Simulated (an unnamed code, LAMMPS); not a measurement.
# Settings and their price: liquid (Rb,Cs)Cl at 1000 K (84 atoms)

Density of this cell: 2.58 g/cm³. The cell holds 84 atoms: 25 Rb, 17 Cs and 42 Cl. Cell: a = 15.586 Å, b = 15.586 Å, c = 15.586 Å, α = 90.0°, β = 90.0°, γ = 90.0°. 84 atoms (25 Rb, 17 Cs, 42 Cl) placed at random at 2.58 g/cm³, melted at 1800 K for 10 ps at fixed volume with the Lennard-Jones and Coulomb ion parameters for SPC/E (Joung and Cheatham, J. Phys. Chem. B 112, 9020 (2008)), full charges. Snapshot at the end of a hold of 20 ps at 1000 K and fixed volume.

Geometry: as built.

Reference run: Kohn-Sham DFT, PBE, PAW (set soft_2), plane waves (unnamed code), cutoff 420 eV, Γ point, fixed occupations.

* r.m.s. force component: 0.375 eV/Å
* pressure: 1.03 GPa
* gap (highest filled to lowest empty level): 3.535 eV
* SCF cycles: 7
* time: 29 s on 8 threads of Arm Neoverse V2, shared host

Q: Estimate how much each variant changes the results, and its time and memory.
- own harder PAW set (660 eV)
- dispersion D3(BJ)
- functional RPBE
- support functions low
- support functions high
- functional r2SCAN (500 eV)
- k-mesh 2×2×2
- spin polarised

Differences are against the plane-wave reference (Kohn-Sham DFT, PBE, PAW (set soft_2), plane waves), whose r.m.s. force component is 0.375 eV/Å. Energies are set beside the reference only for runs with its functional, potentials and electron count. Times are for 8 threads of Arm Neoverse V2, shared host. The reference's time includes grids, which some other runs skip.

```
                        run  Δ force, r.m.s. (meV/Å)  share of r.m.s. force (%)  Δ energy (meV/atom)  Δ pressure (GPa)  Δ gap (eV)  cycles     time  host memory (GiB)
                  reference                        -                          -                    -                 -           -       7     29 s                4.5
own harder PAW set (660 eV)                    0.137                     0.0366                    -            7.0e-4      7.0e-4      11  1.8 min                8.5
          dispersion D3(BJ)                     6.28                       1.68                    -            -0.538           0       7     26 s                4.5
            functional RPBE                     45.9                       12.2                    -             0.971      0.0855       7     27 s                4.5
      support functions low                    0.144                     0.0383               0.0494            2.0e-4      3.0e-4      13     92 s                4.9
     support functions high                    0.029                     0.0077              -0.0133           -6.0e-4     -2.0e-4      21  6.6 min                 12
 functional r2SCAN (500 eV)                     32.7                       8.72                    -            -0.296       0.622       8     72 s                 10
               k-mesh 2×2×2                     0.25                     0.0666               -0.113           -0.0012      2.0e-4       7    5 min                 12
           spin polarised §                    0.007                      0.002                    0                 0     -1.0e-4      10     35 s                5.3
```

§ No starting moments were typed, so this run doesn't test for magnetism.

Among the changes of functional, dispersion, potentials or spin set against this reference that can be judged, functional RPBE moves the forces most, by 46 meV/Å r.m.s. (12 %). Left aside, for changing more than the model or being in doubt: spin polarised (0.007 meV/Å). Among numerical settings the force difference runs from 0.029 meV/Å (support functions high) to 0.25 meV/Å (k-mesh 2×2×2). At 84 atoms the fastest of the runs at a preset level, support functions low, takes roughly 3.1 times the time of plane waves (whose run also made extra analyses, so the like-for-like ratio is larger), in 13 SCF cycles against 7. Differences between support functions and plane waves include what basis error the plane-wave run still has. 

[Logs are printed without paths, hosts, clocks, repeated set-up lines and the standing remarks that a program may print on its own settings, such as how far it seeks lower states.]

[Hosts, paths, dates, database ids (printed as entryN), source tags and the programs' standing remarks are cut or masked in the printed files.]
